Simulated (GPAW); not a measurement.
## How MoS2 absorbs and reflects light

Aim: the dielectric function of MoS2, and the optical constants that follow from it.

Method: DFT, PBE, plane-wave PAW (GPAW data sets), scalar-relativistic, RPA, optical limit, in GPAW 26.7.0.

### Step 1. The structure

It takes space group R3m (No. 160, trigonal). Conventional cell: a = 3.160 Å, b = 3.160 Å, c = 18.450 Å, α = 90.00°, β = 90.00°, γ = 120.00°. Nearest to Mo lie 6 S at 2.39 Å. S has 3 Mo at 2.39 Å nearest. Nearest to S lie 3 Mo at 2.39 Å. Farther neighbours and most contacts between anions are not listed.

As a file:

```cif
data_structure
_symmetry_space_group_name_H-M 'R3m:H'
_symmetry_Int_Tables_number 160
_cell_length_a 3.1600
_cell_length_b 3.1600
_cell_length_c 18.4500
_cell_angle_alpha 90.000
_cell_angle_beta 90.000
_cell_angle_gamma 120.000
_cell_volume 159.55
loop_
_atom_site_label
_atom_site_type_symbol
_atom_site_symmetry_multiplicity
_atom_site_Wyckoff_symbol
_atom_site_fract_x
_atom_site_fract_y
_atom_site_fract_z
_atom_site_occupancy
Mo1 Mo 3 a 0.00000 0.00000 0.00000 1
S1 S 3 a 0.33333 0.66667 0.08367 1
S2 S 3 a 0.00000 0.00000 0.25000 1
```

### Step 2. Ground state

First the ground state: is it a metal or has it a gap?

This step: DFT, PBE, plane-wave PAW (GPAW data sets), scalar-relativistic, ground state (GPAW 26.7.0).

gs.py reads:

```python
from ase import Atoms
from ase.dft.bandgap import bandgap
from gpaw import GPAW, PW, FermiDirac

atoms = Atoms(['Mo', 'S', 'S'],
              cell=[[1.580000000000, 0.912213425300, 6.150000000000],
                    [-1.580000000000, 0.912213425300, 6.150000000000],
                    [0.000000000000, -1.824426850600, 6.150000000000]],
              scaled_positions=[[0.000000000000, 0.000000000000, 0.000000000000],
                                [0.417000000000, 0.417000000000, 0.417000000000],
                                [0.250000000000, 0.250000000000, 0.250000000000]],
              pbc=[True, True, True])
atoms.calc = GPAW(mode=PW(550), xc='PBE', kpts={'size': (9, 9, 9), 'gamma': True},
                  occupations=FermiDirac(0.05), maxiter=150, txt='gs.txt')
print('energy (eV)', atoms.get_potential_energy())
print('Fermi level (eV)', atoms.calc.get_fermi_level())
print('valence electrons', atoms.calc.get_number_of_electrons())
print('gap (eV)', bandgap(atoms.calc, output=None)[0])
print('direct gap (eV)', bandgap(atoms.calc, direct=True, output=None)[0])
atoms.calc.write('gs.gpw')
```

The run is started by

```bash
> OMP_NUM_THREADS=1 python gs.py
```

Numbers of over 12 decimals in the logs are rounded to 6 here.

The program printed:

```text
__  _  _
 | _ |_)|_||  |
 |__||  | ||/\| - 26.7.0

Versions:
  Python: 3.12.14
  ASE:    3.29.0
  Numpy:  2.5.5
  Scipy:  1.18.1
  Libxc:  7.0.0

Input parameters:
  mode=PW(ecut=550.0),
  kpts=MonkhorstPack(size=(9, 9, 9), gamma=True),
  maxiter=150,
  occupations=Occupations(name='fermi-dirac', width=0.05, fixmagmom=False),
  xc=XC(name='PBE')

Diagonalizing LCAO Hamiltonian
Converting LCAO to pw mode

       S

       S

       Mo

Atoms  # Å, Bohr magnetons
|   | symbol |        x |         y |        z |    initial magnetic moments |
| 0 |     Mo | 0.000000 |  0.000000 | 0.000000 | ( 0.0000,  0.0000,  0.0000) |
| 1 |      S | 0.000000 | -0.000000 | 7.693650 | ( 0.0000,  0.0000,  0.0000) |
| 2 |      S | 0.000000 |  0.000000 | 4.612500 | ( 0.0000,  0.0000,  0.0000) |

Unit cell  # Å
| periodic |         x |         y |        z |  lengths |    angles |
|      yes |  1.580000 |  0.912213 | 6.150000 | 6.414907 | 28.517500 |
|      yes | -1.580000 |  0.912213 | 6.150000 | 6.414907 | 28.517500 |
|      yes |  0.000000 | -1.824427 | 6.150000 | 6.414907 | 28.517500 |

Number of symmetries: 6
Symmetry operations  # r_c * U_cc + t_c -> r_c
|   | kind |            matrix            |
| 0 |  E   |  1, 0, 0,  0, 1, 0,  0, 0, 1 |
| 1 |  σ   |  1, 0, 0,  0, 0, 1,  0, 1, 0 |
| 2 |  σ   |  0, 1, 0,  1, 0, 0,  0, 0, 1 |
| 3 |  C3  |  0, 1, 0,  0, 0, 1,  1, 0, 0 |
| 4 |  C3  |  0, 0, 1,  1, 0, 0,  0, 1, 0 |
| 5 |  σ   |  0, 0, 1,  0, 1, 0,  1, 0, 0 |

BZ-sampling:
  Number of BZ points: 729
  Number of IBZ points: 85

  Monkhorst-Pack size: [9, 9, 9]
  Monkhorst-Pack shift: [0, 0, 0]

K-points  # in reciprocal-cell coordinates
|     |                                coordinates |     weight |
|   0 | (  0.00000000,   0.00000000,   0.00000000) | 0.00137174 |
|   1 | (  0.11111111,   0.00000000,  -0.11111111) | 0.00823045 |
|   2 | (  0.11111111,   0.00000000,   0.00000000) | 0.00823045 |
|   3 | (  0.11111111,   0.11111111,  -0.11111111) | 0.00823045 |
|   4 | (  0.11111111,   0.11111111,   0.00000000) | 0.00823045 |
|   5 | (  0.11111111,   0.11111111,   0.11111111) | 0.00274348 |
|   6 | (  0.22222222,  -0.11111111,  -0.11111111) | 0.00823045 |
|   7 | (  0.22222222,   0.00000000,  -0.22222222) | 0.00823045 |
|   8 | (  0.22222222,   0.00000000,  -0.11111111) | 0.01646091 |
|   9 | (  0.22222222,   0.00000000,   0.00000000) | 0.00823045 |
| ... |                                            |            |
|  84 | (  0.44444444,   0.44444444,   0.44444444) | 0.00274348 |

Plane wave coefficients: 1579
Cutoff: 550.0 eV

Spin-components: 1 (collinear spins)
Bands:           20
Projectors:      16
Spin-degeneracy: 2
Datatype:        complex128

Parallelization:
  kpt:    1
  domain: 1
  band:   1

Density:
  Valence electrons: 26.0
  Components: 1
  Grid points: [35 35 35]
  Charge: 0.0  # |e|

Potential:
  Grid points: [35 35 35]

species:
  Mo:
    name:    Molybdenum
    id:
    Z:       42.0
    valence: 14
    core:    28
    charge:  0.0  # [|e|]
    compensation charges:
      type: gauss
      rc: 0.38  # [Å]
      lmax: 2
    cutoffs:
      filter: 2.16  # [Å]
      core: 1.42  # [Å]
    projectors
    | kind |    occ | energy [eV] | rcut [Å] |
    |   4s |  2.000 |     -64.307 |    1.238 |
    |   5s |  1.000 |      -4.084 |    1.238 |
    |   4p |  6.000 |     -38.491 |    1.296 |
    |   5p |  0.000 |      -1.044 |    1.296 |
    |   4d |  5.000 |      -3.754 |    1.296 |
    |    d |        |      23.458 |    1.296 |

    Using partial waves for Mo as LCAO basis

  S:
    name:    Sulfur
    id:
    Z:       16.0
    valence: 6
    core:    10
    charge:  0.0  # [|e|]
    compensation charges:
      type: gauss
      rc: 0.24  # [Å]
      lmax: 2
    cutoffs:
      filter: 1.77  # [Å]
      core: 1.66  # [Å]
    projectors
    | kind |    occ | energy [eV] | rcut [Å] |
    |   3s |  2.000 |     -17.254 |    0.974 |
    |   3p |  4.000 |      -7.008 |    0.979 |
    |    s |        |       9.957 |    0.974 |
    |    p |        |      20.203 |    0.979 |
    |    d |        |       0.000 |    0.900 |

    Using partial waves for S as LCAO basis

Reference energy: -131849.312427  # eV

eigensolver:
  PPCG
  Converge bands: occupied
  niter=2

density mixing:
  MSR1-Mixer
  Pratt-step length: 0.05
  Maximum mixing coefficient: 0.75
  Old densities: 10
  SVD Regularization: 0.005
  Good broyden scale: 1.0
  Trust region scale: 1.0
  Backstep threshold: 4.0
  History deletion threshold: 6.0
  Fourier metric: weight=20.0, sigma=0.015

occupation numbers:
  Fermi-Dirac:
    width: 0.0500  # eV

poisson solver:
  ecut: 4400.0  # eV

xc functional:
  name: PBE with 2 nearest neighbor stencil

convergence criteria:
- Maximum [total energy] change in last 3 cyles: 0.0005 eV / valence electron
- Maximum integral of absolute [dens]ity change: 0.0001 electrons / valence electron
- Maximum integral of absolute [eigenst]ate change: 4e-08 eV^2 / valence electron
maximum number of iterations: 150

SCF iterations
|iter     |      energy | eigst |  dens |
|iter:   1||  -23.660900 | +0.40 |       |
|iter:   2||  -23.139685 | -1.37 | -0.98 |
|iter:   3||  -22.069922 | -0.99 | -1.05 |
|iter:   4||  -22.053951 | -2.17 | -1.53 |
|iter:   5||  -22.056911 | -2.76 | -1.83 |
|iter:   6||  -22.054217c| -3.45 | -2.29 |
|iter:   7||  -22.054206c| -4.55 | -2.94 |
|iter:   8||  -22.054188c| -5.42 | -3.33 |
|iter:   9||  -22.054184c| -6.08 | -3.60 |
|iter:  10||  -22.054184c| -7.48c| -4.35c|

Converged in 10 steps
SCF loop duration: 157.015 s (15.701 s/step)
Energy contributions relative to reference atoms: (reference = -131849.312427)

Energy contributions:
  Kinetic:           3.448097
  Coulomb:          -8.803580
  Zero:             -0.125302
  External:          0.000000
  Xc:              -16.573397
  Entropy:          -0.000002
  Spinorbit:         0.000000
  ----------------------------
  Free energy:     -22.054185
  Extrapolated:    -22.054184

dipole moment: (0.000000, 0.000000, -86.180542)  # |e|*Ang

Fermi level: 8.735
Eigenvalues  # (at kpt = [0.000, 0.000, 0.000])
| band index |      eig [eV] | occ [0-2] |
|          0 |       -53.288 |     2.000 |
|        ... |               |           |
|          5 |        -5.073 |     2.000 |
|          6 |         1.362 |     2.000 |
|          7 |         4.887 |     2.000 |
|          8 |         4.887 |     2.000 |
|          9 |         6.022 |     2.000 |
|         10 |         6.022 |     2.000 |
|         11 |         7.080 |     2.000 |
|         12 |         7.175 |     2.000 |
|         13 |        10.358 |     0.000 |
|         14 |        10.358 |     0.000 |
|         15 |        10.778 |     0.000 |
|         16 |        10.778 |     0.000 |
|         17 |        13.853 |     0.000 |
|         18 |        16.430 |     0.000 |
|         19 |        16.823 |     0.000 |

Gap: 0.923 eV
Transition (v -> c):
  (s=0, k=84, n=12, [0.44, 0.44, 0.44]) -> (s=0, k=57, n=13, [0.44, 0.11, -0.22])
Direct/indirect transitions are different
Direct gap: 1.691 eV
Transition at: (s=0, k=57, n=12, [0.44, 0.11, -0.22])

--- standard output ---
energy (eV) -22.054184
Fermi level (eV) 8.734738
valence electrons 26.0
gap (eV) 0.922649
direct gap (eV) 1.691468
```

Elapsed: 2.8 min, on 1 thread of Arm Neoverse V1, shared host; peak memory 0.26 GiB.

Numbers from this step:

| Property | Result |
| --- | --- |
| energy | -22.05 eV |
| Fermi energy | 8.735 eV |
| gap on the k-mesh | 0.9226 eV |
| direct gap on the mesh | 1.691 eV |
| electrons | 26 |

There is a gap, 0.92 eV on this mesh (points off the mesh can give less), so no carriers' term is needed.

### Step 3. Bands for the response

The response needs many more empty bands than the density does.

This step: DFT, PBE, plane-wave PAW (GPAW data sets), scalar-relativistic, bands at fixed density (GPAW 26.7.0).

nscf.py reads:

```python
from ase.dft.bandgap import bandgap
from gpaw import GPAW, FermiDirac

calc = GPAW('gs.gpw').fixed_density(kpts={'size': (11, 11, 11), 'gamma': True}, nbands=50, convergence={'bands': 44},
                                    occupations=FermiDirac(0.001), txt='nscf.txt')
print('gap (eV)', bandgap(calc, output=None)[0])
print('direct gap (eV)', bandgap(calc, direct=True, output=None)[0])
print('top band over the Fermi level (eV)', min(calc.get_eigenvalues(kpt=k)[43] for k in range(len(calc.get_ibz_k_points()))) - calc.get_fermi_level())
calc.write('full.gpw', mode='all')
```

The run is started by

```bash
> OMP_NUM_THREADS=1 python nscf.py
```

The program printed:

```text
Diagonalizing LCAO Hamiltonian
Converting LCAO to pw mode
convergence criteria:
- Maximum integral of absolute [eigenst]ate change: 4e-08 eV^2 / valence electron
maximum number of iterations: 150

SCF iterations
|iter     |      energy | eigst |  dens |
|iter:   1||             | +3.56 |       |
|iter:   2||             | +2.22 |       |
|iter:   3||             | +1.23 |       |
|iter:   4||             | +0.15 |       |
|iter:   5||             | -0.84 |       |
|iter:   6||             | -1.81 |       |
|iter:   7||             | -2.71 |       |
|iter:   8||             | -3.72 |       |
|iter:   9||             | -4.61 |       |
|iter:  10||             | -5.62 |       |
|iter:  11||             | -6.50 |       |
|iter:  12||             | -7.24 |       |
|iter:  13||             | -7.73c|       |
SCF steps: 13
  __  _  _
 | _ |_)|_||  |
 |__||  | ||/\| - 26.7.0

Versions:
  Python: 3.12.14
  ASE:    3.29.0
  Numpy:  2.5.5
  Scipy:  1.18.1
  Libxc:  7.0.0

Input parameters:
  mode=PW(ecut=550.0),
  convergence={'bands': 44},
  gpts=array([35, 35, 35]),
  kpts=MonkhorstPack(size=(11, 11, 11), gamma=True),
  maxiter=150,
  nbands=50,
  occupations=Occupations(name='fermi-dirac', width=0.001, fixmagmom=False),
  parallel={},
  xc=XC(name='PBE')

--- standard output ---
gap (eV) 0.924770
direct gap (eV) 1.871421
top band over the Fermi level (eV) 29.690080
```

Elapsed: 13 min, on 1 thread; peak memory 0.45 GiB.

This step gave:

| Property | Result |
| --- | --- |
| gap on the k-mesh | 0.9248 eV |
| direct gap on the mesh | 1.871 eV |

### Step 4. Dielectric function, RPA

Local fields let the induced charge screen the field inside the cell, which as a rule lowers ε, most along directions where the density is uneven.

This step: DFT, PBE, plane-wave PAW (GPAW data sets), scalar-relativistic, RPA, optical limit (GPAW 26.7.0).

df.py reads:

```python
from gpaw.response.df import DielectricFunction

df = DielectricFunction('full.gpw', frequencies={'type': 'nonlinear', 'domega0': 0.03, 'omega2': 8},
                        ecut=50,
                        eta=0.12,
                        nbands=44,
                        txt='df.txt')
for direction in ['x', 'z']:
    df.get_dielectric_function(xc='RPA', direction=direction, filename=f'df_{direction}.csv')
```

The run is started by

```bash
> OMP_NUM_THREADS=1 python df.py
```

The program printed:

```text
Using integrator: PointIntegrator
NonLinearFrequencyDescriptor(from 0.000 to 93.938 eV, 535 points)
Nonperiodic BCs:  [False False False]
Using integrator: PointIntegrator
NonLinearFrequencyDescriptor(from 0.000 to 93.938 eV, 535 points)
Nonperiodic BCs:  [False False False]

Calculating chi0 body with:
    Ground state adapter containing:
    Number of spins: 1
    Number of kpoints: 1331
    Number of irreducible kpoints: 146
    Number of completely occupied states: 13
    Number of partially occupied states: 13

    Linear response parametrization:
    q_c: [0.0, 0.0, 0.0]
    Number of frequency points: 535
    Planewave cutoff: 50.0
    Number of bands: 44
    Number of planewaves: 43
    Broadening (eta): 0.12

Integrating chi0 body.

Symmetries of q_c:
    Direct symmetries (Uq -> q): 6
    Indirect symmetries (TUq -> q): 6
In total 12 allowed symmetries.

146 groups of equivalent kpoints. 89.030804% reduction.

Integral kind: spectral function

Calculating chi0 optical extensions with:
    Ground state adapter containing:
    Number of spins: 1
    Number of kpoints: 1331
    Number of irreducible kpoints: 146
    Number of completely occupied states: 13
    Number of partially occupied states: 13

    Linear response parametrization:
    Number of frequency points: 535
    Planewave cutoff: 50.0
    Number of bands: 44
    Number of planewaves: 43
    Broadening (eta): 0.12
Integrating chi0 head and wings.

Symmetries of q_c:
    Direct symmetries (Uq -> q): 6
    Indirect symmetries (TUq -> q): 6
In total 12 allowed symmetries.

146 groups of equivalent kpoints. 89.030804% reduction.

Integral kind: spectral function wings
```

Elapsed: 2.1 min, on 1 thread; peak memory 0.33 GiB.

This step gave:

```
electronic dielectric constant ε∞, mean over x, y and z (by symmetry where fewer were run) : 11.03
main peak of Im epsilon, first axis                                                        : 2.915 eV
```

Some rows of df_x.csv (energy; Re and Im without local fields; Re and Im with them):

```text
0.000000, 14.500304, -0.000000, 13.673164, 0.000000
0.429336, 14.742683, 0.140737, 13.891850, 0.126749
0.878195, 15.618294, 0.353384, 14.677032, 0.315043
1.347938, 17.795510, 0.909282, 16.596114, 0.788594
1.840057, 21.774057, 8.517475, 20.462626, 6.979024
2.356191, 26.598669, 11.935056, 24.526167, 8.834199
2.898142, 9.282809, 23.622361, 12.827081, 23.962625
3.467895, 3.887065, 14.261071, 3.035590, 15.407191
4.067647, 2.883874, 13.926751, 1.998313, 13.908486
4.699832, -0.528207, 13.240514, -1.381042, 12.297116
5.367152, -2.295000, 8.718280, -2.662794, 8.055555
6.072622, -1.548219, 7.302951, -1.212507, 6.674967
6.819608, -2.219559, 5.440486, -2.187520, 5.411257
7.611886, -1.457378, 3.814772, -1.505002, 3.654833
8.453705, -0.177308, 2.062773, -0.489193, 2.063980
9.349861, 2.026419, 3.200254, 1.318036, 2.850323
10.305790, 0.557909, 5.113021, 0.216425, 4.087183
11.327680, -0.836440, 4.929456, -0.567607, 3.979532
12.422601, -1.457705, 3.324371, -0.975778, 2.693106
13.598673, -1.383204, 2.784343, -0.789364, 2.210735
```

The Im ε has structure finer than the step of the table below, so its rows give means over 0.5 eV, whole bins alone (the curve runs from 0 to 14.0 eV). Peaks (eV: height): E ∥ x 1.91: 8.02, 2.90: 24.0; E ∥ z 2.55: 5.12, 4.79: 3.16, 10.24: 6.14, 12.02: 5.85.

Values under the direct gap are tails of Lorentzian lines. The Im ε by photon energy; means over each step:

```tsv
photon energy (eV)	E ∥ x	E ∥ z
0.5	0.154	0.0289
1.0	0.408	0.0695
1.5	1.51	0.157
2.0	5.65	0.578
2.5	14.3	3.78
3.0	22.3	3.50
3.5	15.3	2.97
4.0	13.5	2.76
4.5	12.8	2.60
5.0	10.2	2.95
5.5	7.70	2.57
6.0	6.96	2.80
6.5	6.51	2.70
7.0	4.94	2.57
7.5	3.66	2.96
8.0	2.92	3.00
8.5	2.06	3.11
9.0	2.25	4.32
9.5	3.01	5.54
10.0	3.81	5.69
10.5	3.96	5.79
11.0	3.54	5.46
11.5	3.56	5.23
12.0	3.03	5.52
12.5	2.64	4.32
13.0	2.19	3.42
13.5	2.07	3.02
```

Re ε against photon energy:

```tsv
photon energy (eV)	E ∥ x	E ∥ z
0.0	13.7	5.75
0.5	14.0	5.81
1.0	15.0	6.00
1.5	17.7	6.42
2.0	16.5	7.43
2.5	24.1	7.96
3.0	8.96	5.10
3.5	2.86	4.46
4.0	2.70	4.55
4.5	0.674	4.56
5.0	-1.17	4.03
5.5	-1.82	3.91
6.0	-1.42	4.00
6.5	-2.26	3.64
7.0	-2.42	3.76
7.5	-1.57	4.07
8.0	-1.89	4.02
8.5	-0.387	4.18
9.0	0.615	5.24
9.5	0.908	3.63
10.0	0.753	3.01
10.5	0.117	1.89
11.0	-0.0369	0.990
11.5	-0.946	0.785
12.0	-0.861	0.0195
12.5	-1.01	-0.875
13.0	-1.08	-1.15
13.5	-0.643	-0.642
```

The Im ε, E ∥ x has structure finer than the step of the table below, so its rows give means over 0.5 eV, whole bins alone (the curve runs from 0 to 14.0 eV). Peaks (eV: height): without local fields 1.88: 9.40, 2.82: 24.2, 10.24: 5.23; with local fields 1.91: 8.02, 2.90: 24.0.

Values under the direct gap are tails of Lorentzian lines. The Im ε, E ∥ x by photon energy; means over each step:

```tsv
photon energy (eV)	without local fields	with local fields
0.5	0.171	0.154
1.0	0.461	0.408
1.5	1.81	1.51
2.0	6.70	5.65
2.5	17.5	14.3
3.0	21.2	22.3
3.5	14.2	15.3
4.0	13.5	13.5
4.5	13.3	12.8
5.0	11.0	10.2
5.5	8.55	7.70
6.0	7.70	6.96
6.5	6.70	6.51
7.0	5.01	4.94
7.5	3.81	3.66
8.0	2.92	2.92
8.5	2.07	2.06
9.0	2.39	2.25
9.5	3.47	3.01
10.0	4.68	3.81
10.5	5.01	3.96
11.0	4.50	3.54
11.5	4.40	3.56
12.0	3.84	3.03
12.5	3.22	2.64
13.0	2.61	2.19
13.5	2.65	2.07
```

Values under the direct gap are tails of Lorentzian lines. Loss function −Im 1/ε at q → 0 against energy loss; read off at these points:

```tsv
energy loss (eV)	E ∥ x	E ∥ z
0.00	0	0
0.50	7.7e-4	8.4e-4
1.00	0.00173	0.00189
1.50	0.00380	0.00361
2.00	0.0188	0.00856
2.50	0.0189	0.0560
3.00	0.0369	0.0931
3.50	0.0632	0.103
4.00	0.0698	0.0960
4.50	0.0762	0.0902
5.00	0.104	0.118
5.50	0.132	0.117
6.00	0.142	0.118
6.50	0.131	0.131
7.00	0.161	0.124
7.50	0.235	0.118
8.00	0.242	0.118
8.50	0.466	0.115
8.77	0.503	0.0924
9.00	0.398	0.0932
9.50	0.287	0.127
10.00	0.263	0.138
10.50	0.253	0.161
11.00	0.297	0.181
11.50	0.262	0.184
12.00	0.300	0.172
12.50	0.326	0.227
13.00	0.363	0.267
13.34	0.460	0.317
13.50	0.426	0.320
13.60	0.401	0.324
```

Refractive index n and extinction k against photon energy:

```tsv
photon energy (eV)	n, E ∥ x	k, E ∥ x	n, E ∥ z	k, E ∥ z
0.0	3.70	0	2.40	0
0.5	3.74	0.0201	2.41	0.00590
1.0	3.88	0.0505	2.45	0.0139
1.5	4.21	0.143	2.53	0.0294
2.0	4.12	0.696	2.73	0.0871
2.5	5.13	1.51	2.94	0.831
3.0	4.14	2.86	2.39	0.772
3.5	3.03	2.52	2.21	0.662
4.0	2.90	2.38	2.22	0.605
4.5	2.62	2.49	2.20	0.543
5.0	2.04	2.31	2.12	0.685
5.5	1.66	2.14	2.07	0.609
6.0	1.65	2.04	2.11	0.674
6.5	1.58	2.18	2.02	0.663
7.0	1.26	2.00	2.04	0.635
7.5	1.08	1.65	2.14	0.718
8.0	0.892	1.64	2.12	0.693
8.5	0.927	1.12	2.17	0.720
9.0	1.23	0.953	2.45	0.862
9.5	1.46	1.11	2.25	1.21
10.0	1.50	1.22	2.17	1.30
10.5	1.43	1.38	1.97	1.41
11.0	1.29	1.31	1.79	1.49
11.5	1.17	1.52	1.75	1.51
12.0	1.08	1.43	1.71	1.70
12.5	0.962	1.39	1.31	1.61
13.0	0.839	1.33	1.09	1.53
13.5	0.897	1.20	1.10	1.36
```

From ε follow the optical constants at some laser and lamp lines:

```tsv
wavelength (nm)	n x	k x	R (%) x	1/α x	n z	k z	R (%) z	1/α z
1550	3.81	0.036	34.1	3.4 µm	2.43	0.010	17.4	12 µm
633	4.16	0.832	39.0	61 nm	2.70	0.078	21.2	648 nm
450	4.82	2.228	50.4	16 nm	2.43	0.791	21.6	45 nm
365	3.09	2.584	47.2	11 nm	2.23	0.698	18.3	42 nm
308	2.89	2.410	44.8	10 nm	2.22	0.612	17.4	40 nm
248	2.04	2.311	44.1	8.5 nm	2.12	0.685	16.9	29 nm
193	1.67	2.124	42.6	7.2 nm	2.03	0.690	16.0	22 nm
```

Below the direct gap, k and the depth come from the tails of the Lorentzian lines, not from transitions.

Rows near the edge hang on the gap, which this functional as a rule makes too small, and phonon-assisted absorption is left out.

### Step 5. What came out

| Item | Value |
| --- | --- |
| electronic dielectric constant ε∞, mean over x, y and z (by symmetry where fewer were run) (RPA) | 11.0 |
| main peak of Im epsilon, first axis | 2.92 eV |

**Reading.** At this level (PBE, RPA) MoS2 has a mean ε∞ = 11.0 and n = 3.81 at 1550 nm (E ∥ x), and Im ε peaks at 2.9 eV (E ∥ x). On the mesh the gap is 0.92 eV and the least direct gap 1.87 eV, so on this mesh the band edges lie at different points. Local fields change the static value along x from 14.50 to 13.67 (-6 %). Distinct maxima of Im ε, read by a parabola through the highest points, lie at 1.90 eV (8.1), 2.92 eV (24) and 10.24 eV (4.2) for E ∥ x. The static values by axis are 13.67 (x), 5.75 (z). Excitons and phonon-assisted transitions are missing; PBE gaps are as a rule too small, which pulls the onset down and ε∞ up. The sum runs over mesh points, so small or evenly spaced maxima can still be ripples of the mesh. In this version of GPAW the matrix elements of the optical limit are incomplete, which can lower ε − 1 by up to a tenth where first-row anions or d states rule, and shift it by more in d metals.

[Machine, clock and banner lines and Python warnings are left out of the logs.]

[Logs are printed without paths, hosts, clocks, repeated set-up lines and the standing remarks that a program may print on its own settings, such as how far it seeks lower states.]

[Hosts, paths, dates, database ids (printed as entryN), source tags and the programs' standing remarks are cut or masked in the printed files.]
